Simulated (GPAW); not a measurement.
# Cost against accuracy in the optics of LiH

Aim: to see which settings the spectrum of LiH depends on, and what each costs. The cell comes from an older database entry, whose edges can differ from later determinations, mostly by under a per cent.

Main program and level: GPAW 26.7.0; DFT, PBE, plane-wave PAW (GPAW data sets), scalar-relativistic, RPA, optical limit.

The database entry behind the starting cell differs from later determinations by our own check (the deuteride, about 0.2 % short), so it need not match the best structure at ambient conditions.

## Step 1: Set-up

Symmetry: Fm-3m, No. 225, cubic system. Conventional cell: a = 4.074 Å, b = 4.074 Å, c = 4.074 Å, α = 90.00°, β = 90.00°, γ = 90.00°. Li has 6 H at 2.04 Å nearest. Nearest to H lie 6 Li at 2.04 Å. Farther neighbours are not listed.

Coordinates:

```cif
data_structure
_symmetry_space_group_name_H-M 'P 1'
_symmetry_Int_Tables_number 1
_cell_length_a 2.8804
_cell_length_b 2.8804
_cell_length_c 2.8804
_cell_angle_alpha 60.000
_cell_angle_beta 60.000
_cell_angle_gamma 60.000
_cell_volume 16.90
loop_
_atom_site_label
_atom_site_type_symbol
_atom_site_fract_x
_atom_site_fract_y
_atom_site_fract_z
_atom_site_occupancy
Li1 Li 0.00000 0.00000 0.00000 1
H2 H 0.50000 0.50000 0.50000 1
```

## Step 2: Bands for the response

At the fixed density, many empty bands are solved on the mesh of the response, since the spectrum sums over them.

This step: DFT, PBE, plane-wave PAW (GPAW data sets), scalar-relativistic, bands at fixed density (GPAW 26.7.0).

The input, nscf.py:

```python
from ase.dft.bandgap import bandgap
from gpaw import GPAW, FermiDirac

calc = GPAW('gs.gpw').fixed_density(kpts={'size': (15, 15, 15), 'gamma': True}, nbands=23, convergence={'bands': 17},
                                    occupations=FermiDirac(0.001), txt='nscf.txt')
print('gap (eV)', bandgap(calc, output=None)[0])
print('direct gap (eV)', bandgap(calc, direct=True, output=None)[0])
print('top band over the Fermi level (eV)', min(calc.get_eigenvalues(kpt=k)[16] for k in range(len(calc.get_ibz_k_points()))) - calc.get_fermi_level())
calc.write('full.gpw', mode='all')
```

Command:

```bash
$ OMP_NUM_THREADS=1 python nscf.py
```

Numbers of over 12 decimals in the logs are rounded to 6 here.

Log:

```text
Diagonalizing LCAO Hamiltonian
Converting LCAO to pw mode
convergence criteria:
- Maximum integral of absolute [eigenst]ate change: 4e-08 eV^2 / valence electron
maximum number of iterations: 150

SCF iterations
|iter     |      energy | eigst |  dens |
|iter:   1||             | +4.01 |       |
|iter:   2||             | +2.15 |       |
|iter:   3||             | -0.59 |       |
|iter:   4||             | -2.58 |       |
|iter:   5||             | -4.59 |       |
|iter:   6||             | -5.93 |       |
|iter:   7||             | -6.76 |       |
|iter:   8||             | -7.48c|       |
SCF steps: 8
  __  _  _
 | _ |_)|_||  |
 |__||  | ||/\| - 26.7.0

Versions:
  Python: 3.12.14
  ASE:    3.29.0
  Numpy:  2.5.5
  Scipy:  1.18.1
  Libxc:  7.0.0

Input parameters:
  mode=PW(ecut=500.0),
  convergence={'bands': 17},
  gpts=array([15, 15, 15]),
  kpts=MonkhorstPack(size=(15, 15, 15), gamma=True),
  maxiter=150,
  nbands=23,
  occupations=Occupations(name='fermi-dirac', width=0.001, fixmagmom=False),
  parallel={},
  xc=XC(name='PBE')

--- standard output ---
gap (eV) 3.097547
direct gap (eV) 3.097547
top band over the Fermi level (eV) 42.748231
```

The job ended after 17 s (1 thread of Arm Neoverse V1, shared host; peak memory 0.14 GiB).

Numbers from this step:

* gap on the k-mesh: 3.098 eV
* direct gap on the mesh: 3.098 eV

## Step 3: Dielectric function, RPA

Transitions between filled and empty bands, summed over the zone, give the optical response, so mesh, band count and broadening shape it.

The induced potential is part of this response.

This step: DFT, PBE, plane-wave PAW (GPAW data sets), scalar-relativistic, RPA, optical limit (GPAW 26.7.0).

The input, df.py:

```python
from gpaw.response.df import DielectricFunction

df = DielectricFunction('full.gpw', frequencies={'type': 'nonlinear', 'domega0': 0.03, 'omega2': 8},
                        ecut=50,
                        eta=0.15,
                        nbands=17,
                        txt='df.txt')
for direction in ['x']:
    df.get_dielectric_function(xc='RPA', direction=direction, filename=f'df_{direction}.csv')
```

Command:

```bash
$ OMP_NUM_THREADS=1 python df.py
```

Log:

```text
Using integrator: PointIntegrator
NonLinearFrequencyDescriptor(from 0.000 to 67.765 eV, 502 points)
Nonperiodic BCs:  [False False False]
Using integrator: PointIntegrator
NonLinearFrequencyDescriptor(from 0.000 to 67.765 eV, 502 points)
Nonperiodic BCs:  [False False False]

Calculating chi0 body with:
    Ground state adapter containing:
    Number of spins: 1
    Number of kpoints: 3375
    Number of irreducible kpoints: 120
    Number of completely occupied states: 1
    Number of partially occupied states: 1

    Linear response parametrization:
    q_c: [0.0, 0.0, 0.0]
[...]
Calculating chi0 optical extensions with:
    Ground state adapter containing:
    Number of spins: 1
    Number of kpoints: 3375
    Number of irreducible kpoints: 120
    Number of completely occupied states: 1
    Number of partially occupied states: 1

    Linear response parametrization:
    Number of frequency points: 502
    Planewave cutoff: 50.0
    Number of bands: 17
    Number of planewaves: 15
    Broadening (eta): 0.15
Integrating chi0 head and wings.

Symmetries of q_c:
    Direct symmetries (Uq -> q): 48
    Indirect symmetries (TUq -> q): 0
In total 48 allowed symmetries.

120 groups of equivalent kpoints. 96.444444% reduction.

Integral kind: spectral function wings
```

Run time: 3.1 s. Hardware: 1 thread; peak memory 0.15 GiB.

This step gave:

- electronic dielectric constant ε∞, mean over x, y and z (by symmetry where fewer were run): 3.880
- main peak of Im epsilon, first axis: 7.195 eV

The Im ε, E ∥ x has structure finer than the step of the table below, so its rows give means over 0.5 eV, whole bins alone (the curve runs from 0 to 14.0 eV). Peaks (eV: height): 4.29: 3.79, 5.22: 4.28, 7.21: 5.62, 8.09: 4.46.

Values under the direct gap are tails of Lorentzian lines. The Im ε, E ∥ x by photon energy; means over each step:

photon energy (eV), Im ε, E ∥ x and a bar:
```
      0.5       0.02 
      1.0       0.04 
      1.5       0.06 
      2.0       0.11 #
      2.5       0.26 #
      3.0       1.21 #######
      3.5       2.76 ################
      4.0       3.30 ####################
      4.5       2.76 ################
      5.0       3.73 ######################
      5.5       3.14 ###################
      6.0       3.76 ######################
      6.5       4.50 ###########################
      7.0       5.03 ##############################
      7.5       4.13 #########################
      8.0       4.03 ########################
      8.5       2.80 #################
      9.0       2.03 ############
      9.5       1.91 ###########
     10.0       1.33 ########
     10.5       0.95 ######
     11.0       1.14 #######
     11.5       1.02 ######
     12.0       1.02 ######
     12.5       0.83 #####
     13.0       0.86 #####
     13.5       0.67 ####
```

## Step 4: Scissors of 0.4 eV

The gap is opened by hand; the transitions move up and the static response falls.

Edit df.py of step 3 so:

```diff
@@ -6,2 +6,3 @@
                         nbands=17,
+                        eshift=0.4,
                         txt='df.txt')
```

Command:

```bash
$ OMP_NUM_THREADS=1 python df.py
```

Log:

```text
Using integrator: PointIntegrator
NonLinearFrequencyDescriptor(from 0.000 to 67.765 eV, 502 points)
Nonperiodic BCs:  [False False False]
Using integrator: PointIntegrator
NonLinearFrequencyDescriptor(from 0.000 to 67.765 eV, 502 points)
Nonperiodic BCs:  [False False False]

Calculating chi0 body with:
    Ground state adapter containing:
    Number of spins: 1
    Number of kpoints: 3375
    Number of irreducible kpoints: 120
    Number of completely occupied states: 1
    Number of partially occupied states: 1

    Linear response parametrization:
    q_c: [0.0, 0.0, 0.0]
[...]
Calculating chi0 optical extensions with:
    Ground state adapter containing:
    Number of spins: 1
    Number of kpoints: 3375
    Number of irreducible kpoints: 120
    Number of completely occupied states: 1
    Number of partially occupied states: 1

    Linear response parametrization:
    Number of frequency points: 502
    Planewave cutoff: 50.0
    Number of bands: 17
    Number of planewaves: 15
    Broadening (eta): 0.15
Integrating chi0 head and wings.

Symmetries of q_c:
    Direct symmetries (Uq -> q): 48
    Indirect symmetries (TUq -> q): 0
In total 48 allowed symmetries.

120 groups of equivalent kpoints. 96.444444% reduction.

Integral kind: spectral function wings
```

The job ended after 3 s (1 thread; peak memory 0.15 GiB).

Read-outs, printed or worked out from the files:

```
electronic dielectric constant ε∞, mean over x, y and z (by symmetry where fewer were run) : 3.696
main peak of Im epsilon, first axis                                                        : 7.596 eV
```

The Im ε has structure finer than the step of the table below, so its rows give means over 0.5 eV, whole bins alone (the curve runs from 0 to 14.0 eV). Peaks (eV: height): base run 4.29: 3.79, 5.22: 4.28, 7.21: 5.62, 8.09: 4.46; scissors of 0.4 eV 4.65: 3.80, 5.61: 4.30, 6.82: 4.93, 7.61: 5.63, 8.45: 4.45.

The runs together. Table of Im ε by photon energy; means over each step:

| photon energy (eV) | base run | scissors of 0.4 eV |
| --- | --- | --- |
| 0.5 | 0.0163 | 0.0125 |
| 1.0 | 0.0356 | 0.0269 |
| 1.5 | 0.0632 | 0.0458 |
| 2.0 | 0.113 | 0.0751 |
| 2.5 | 0.255 | 0.133 |
| 3.0 | 1.21 | 0.331 |
| 3.5 | 2.76 | 1.46 |
| 4.0 | 3.30 | 3.06 |
| 4.5 | 2.76 | 3.42 |
| 5.0 | 3.73 | 2.57 |
| 5.5 | 3.14 | 3.97 |
| 6.0 | 3.76 | 2.94 |
| 6.5 | 4.50 | 4.09 |
| 7.0 | 5.03 | 4.49 |
| 7.5 | 4.13 | 5.20 |
| 8.0 | 4.03 | 3.86 |
| 8.5 | 2.80 | 3.94 |
| 9.0 | 2.03 | 2.60 |
| 9.5 | 1.91 | 1.97 |
| 10.0 | 1.33 | 1.87 |
| 10.5 | 0.949 | 1.19 |
| 11.0 | 1.14 | 0.953 |
| 11.5 | 1.02 | 1.16 |
| 12.0 | 1.02 | 1.01 |
| 12.5 | 0.834 | 1.01 |
| 13.0 | 0.865 | 0.825 |
| 13.5 | 0.672 | 0.834 |

ε∞ goes from 3.88 to 3.70 and the main peak goes from 7.19 to 7.60 eV, at about the same cost with the bands' step included (this step alone took 3 s, against 3.1 s).

## Step 5: Scissors of 0.8 eV

A scissors shift moves all empty bands up rigidly, as a cheap stand-in for the quasiparticle correction.

Edit df.py of step 4 so:

```diff
@@ -6,3 +6,3 @@
                         nbands=17,
-                        eshift=0.4,
+                        eshift=0.8,
                         txt='df.txt')
```

Command:

```bash
$ OMP_NUM_THREADS=1 python df.py
```

Log:

```text
Using integrator: PointIntegrator
NonLinearFrequencyDescriptor(from 0.000 to 67.765 eV, 502 points)
Nonperiodic BCs:  [False False False]
Using integrator: PointIntegrator
NonLinearFrequencyDescriptor(from 0.000 to 67.765 eV, 502 points)
Nonperiodic BCs:  [False False False]

Calculating chi0 body with:
    Ground state adapter containing:
    Number of spins: 1
    Number of kpoints: 3375
    Number of irreducible kpoints: 120
    Number of completely occupied states: 1
    Number of partially occupied states: 1

    Linear response parametrization:
    q_c: [0.0, 0.0, 0.0]
[...]
Calculating chi0 optical extensions with:
    Ground state adapter containing:
    Number of spins: 1
    Number of kpoints: 3375
    Number of irreducible kpoints: 120
    Number of completely occupied states: 1
    Number of partially occupied states: 1

    Linear response parametrization:
    Number of frequency points: 502
    Planewave cutoff: 50.0
    Number of bands: 17
    Number of planewaves: 15
    Broadening (eta): 0.15
Integrating chi0 head and wings.

Symmetries of q_c:
    Direct symmetries (Uq -> q): 48
    Indirect symmetries (TUq -> q): 0
In total 48 allowed symmetries.

120 groups of equivalent kpoints. 96.444444% reduction.

Integral kind: spectral function wings
```

Wall time 2.9 s (1 thread); peak memory 0.15 GiB.

Read-outs, printed or worked out from the files:

```
electronic dielectric constant ε∞, mean over x, y and z (by symmetry where fewer were run) : 3.537
main peak of Im epsilon, first axis                                                        : 7.997 eV
```

The Im ε has structure finer than the step of the table below, so its rows give means over 0.5 eV, whole bins alone (the curve runs from 0 to 14.0 eV). Peaks (eV: height): base run 4.29: 3.79, 5.22: 4.28, 7.21: 5.62, 8.09: 4.46; scissors of 0.8 eV 5.08: 3.81, 6.02: 4.29, 7.21: 4.95, 8.03: 5.63, 8.89: 4.46.

The runs together. The Im ε by photon energy; means over each step:

| photon energy (eV) | base run | scissors of 0.8 eV |
| --- | --- | --- |
| 0.5 | 0.0163 | 0.00992 |
| 1.0 | 0.0356 | 0.0210 |
| 1.5 | 0.0632 | 0.0348 |
| 2.0 | 0.113 | 0.0543 |
| 2.5 | 0.255 | 0.0864 |
| 3.0 | 1.21 | 0.155 |
| 3.5 | 2.76 | 0.455 |
| 4.0 | 3.30 | 1.78 |
| 4.5 | 2.76 | 3.22 |
| 5.0 | 3.73 | 3.46 |
| 5.5 | 3.14 | 2.61 |
| 6.0 | 3.76 | 3.94 |
| 6.5 | 4.50 | 2.95 |
| 7.0 | 5.03 | 4.38 |
| 7.5 | 4.13 | 4.48 |
| 8.0 | 4.03 | 5.15 |
| 8.5 | 2.80 | 3.80 |
| 9.0 | 2.03 | 3.77 |
| 9.5 | 1.91 | 2.41 |
| 10.0 | 1.33 | 1.96 |
| 10.5 | 0.949 | 1.80 |
| 11.0 | 1.14 | 1.08 |
| 11.5 | 1.02 | 0.986 |
| 12.0 | 1.02 | 1.15 |
| 12.5 | 0.834 | 1.01 |
| 13.0 | 0.865 | 0.984 |
| 13.5 | 0.672 | 0.850 |

ε∞ goes from 3.88 to 3.54 and the main peak goes from 7.19 to 8.00 eV, at about the same cost with the bands' step included (this step alone took 2.9 s, against 3.1 s).

## Step 6: Scissors of 1.2 eV

Edit df.py of step 5 so:

```diff
@@ -6,3 +6,3 @@
                         nbands=17,
-                        eshift=0.8,
+                        eshift=1.2,
                         txt='df.txt')
```

Command:

```bash
$ OMP_NUM_THREADS=1 python df.py
```

Log:

```text
Using integrator: PointIntegrator
NonLinearFrequencyDescriptor(from 0.000 to 67.765 eV, 502 points)
Nonperiodic BCs:  [False False False]
Using integrator: PointIntegrator
NonLinearFrequencyDescriptor(from 0.000 to 67.765 eV, 502 points)
Nonperiodic BCs:  [False False False]

Calculating chi0 body with:
    Ground state adapter containing:
    Number of spins: 1
    Number of kpoints: 3375
    Number of irreducible kpoints: 120
    Number of completely occupied states: 1
    Number of partially occupied states: 1

    Linear response parametrization:
    q_c: [0.0, 0.0, 0.0]
[...]
Calculating chi0 optical extensions with:
    Ground state adapter containing:
    Number of spins: 1
    Number of kpoints: 3375
    Number of irreducible kpoints: 120
    Number of completely occupied states: 1
    Number of partially occupied states: 1

    Linear response parametrization:
    Number of frequency points: 502
    Planewave cutoff: 50.0
    Number of bands: 17
    Number of planewaves: 15
    Broadening (eta): 0.15
Integrating chi0 head and wings.

Symmetries of q_c:
    Direct symmetries (Uq -> q): 48
    Indirect symmetries (TUq -> q): 0
In total 48 allowed symmetries.

120 groups of equivalent kpoints. 96.444444% reduction.

Integral kind: spectral function wings
```

It took 3 s on 1 thread; peak memory 0.15 GiB.

This step gave:

```
electronic dielectric constant ε∞, mean over x, y and z (by symmetry where fewer were run) : 3.398
main peak of Im epsilon, first axis                                                        : 8.386 eV
```

The Im ε has structure finer than the step of the table below, so its rows give means over 0.5 eV, whole bins alone (the curve runs from 0 to 14.0 eV). Peaks (eV: height): base run 4.29: 3.79, 5.22: 4.28, 7.21: 5.62, 8.09: 4.46; scissors of 1.2 eV 5.47: 3.81, 6.39: 4.33, 8.39: 5.66, 9.28: 4.50.

The runs together. Im ε against photon energy; means over each step:

| photon energy (eV) | base run | scissors of 1.2 eV |
| --- | --- | --- |
| 0.5 | 0.0163 | 0.00803 |
| 1.0 | 0.0356 | 0.0168 |
| 1.5 | 0.0632 | 0.0274 |
| 2.0 | 0.113 | 0.0414 |
| 2.5 | 0.255 | 0.0621 |
| 3.0 | 1.21 | 0.0982 |
| 3.5 | 2.76 | 0.183 |
| 4.0 | 3.30 | 0.671 |
| 4.5 | 2.76 | 2.16 |
| 5.0 | 3.73 | 3.22 |
| 5.5 | 3.14 | 3.35 |
| 6.0 | 3.76 | 2.90 |
| 6.5 | 4.50 | 3.74 |
| 7.0 | 5.03 | 3.14 |
| 7.5 | 4.13 | 4.54 |
| 8.0 | 4.03 | 4.57 |
| 8.5 | 2.80 | 4.91 |
| 9.0 | 2.03 | 3.90 |
| 9.5 | 1.91 | 3.48 |
| 10.0 | 1.33 | 2.25 |
| 10.5 | 0.949 | 1.96 |
| 11.0 | 1.14 | 1.69 |
| 11.5 | 1.02 | 1.01 |
| 12.0 | 1.02 | 1.04 |
| 12.5 | 0.834 | 1.11 |
| 13.0 | 0.865 | 1.02 |
| 13.5 | 0.672 | 0.942 |

ε∞ goes from 3.88 to 3.40 and the main peak goes from 7.19 to 8.39 eV, at about the same cost with the bands' step included (this step alone took 3 s, against 3.1 s).

(Continued in part 2 of 2.)

[Machine, clock and banner lines and Python warnings are left out of the logs.]

[Logs are printed without paths, hosts, clocks, repeated set-up lines and the standing remarks that a program may print on its own settings, such as how far it seeks lower states.]

[Hosts, paths, dates, database ids (printed as entryN), source tags and the programs' standing remarks are cut or masked in the printed files.]
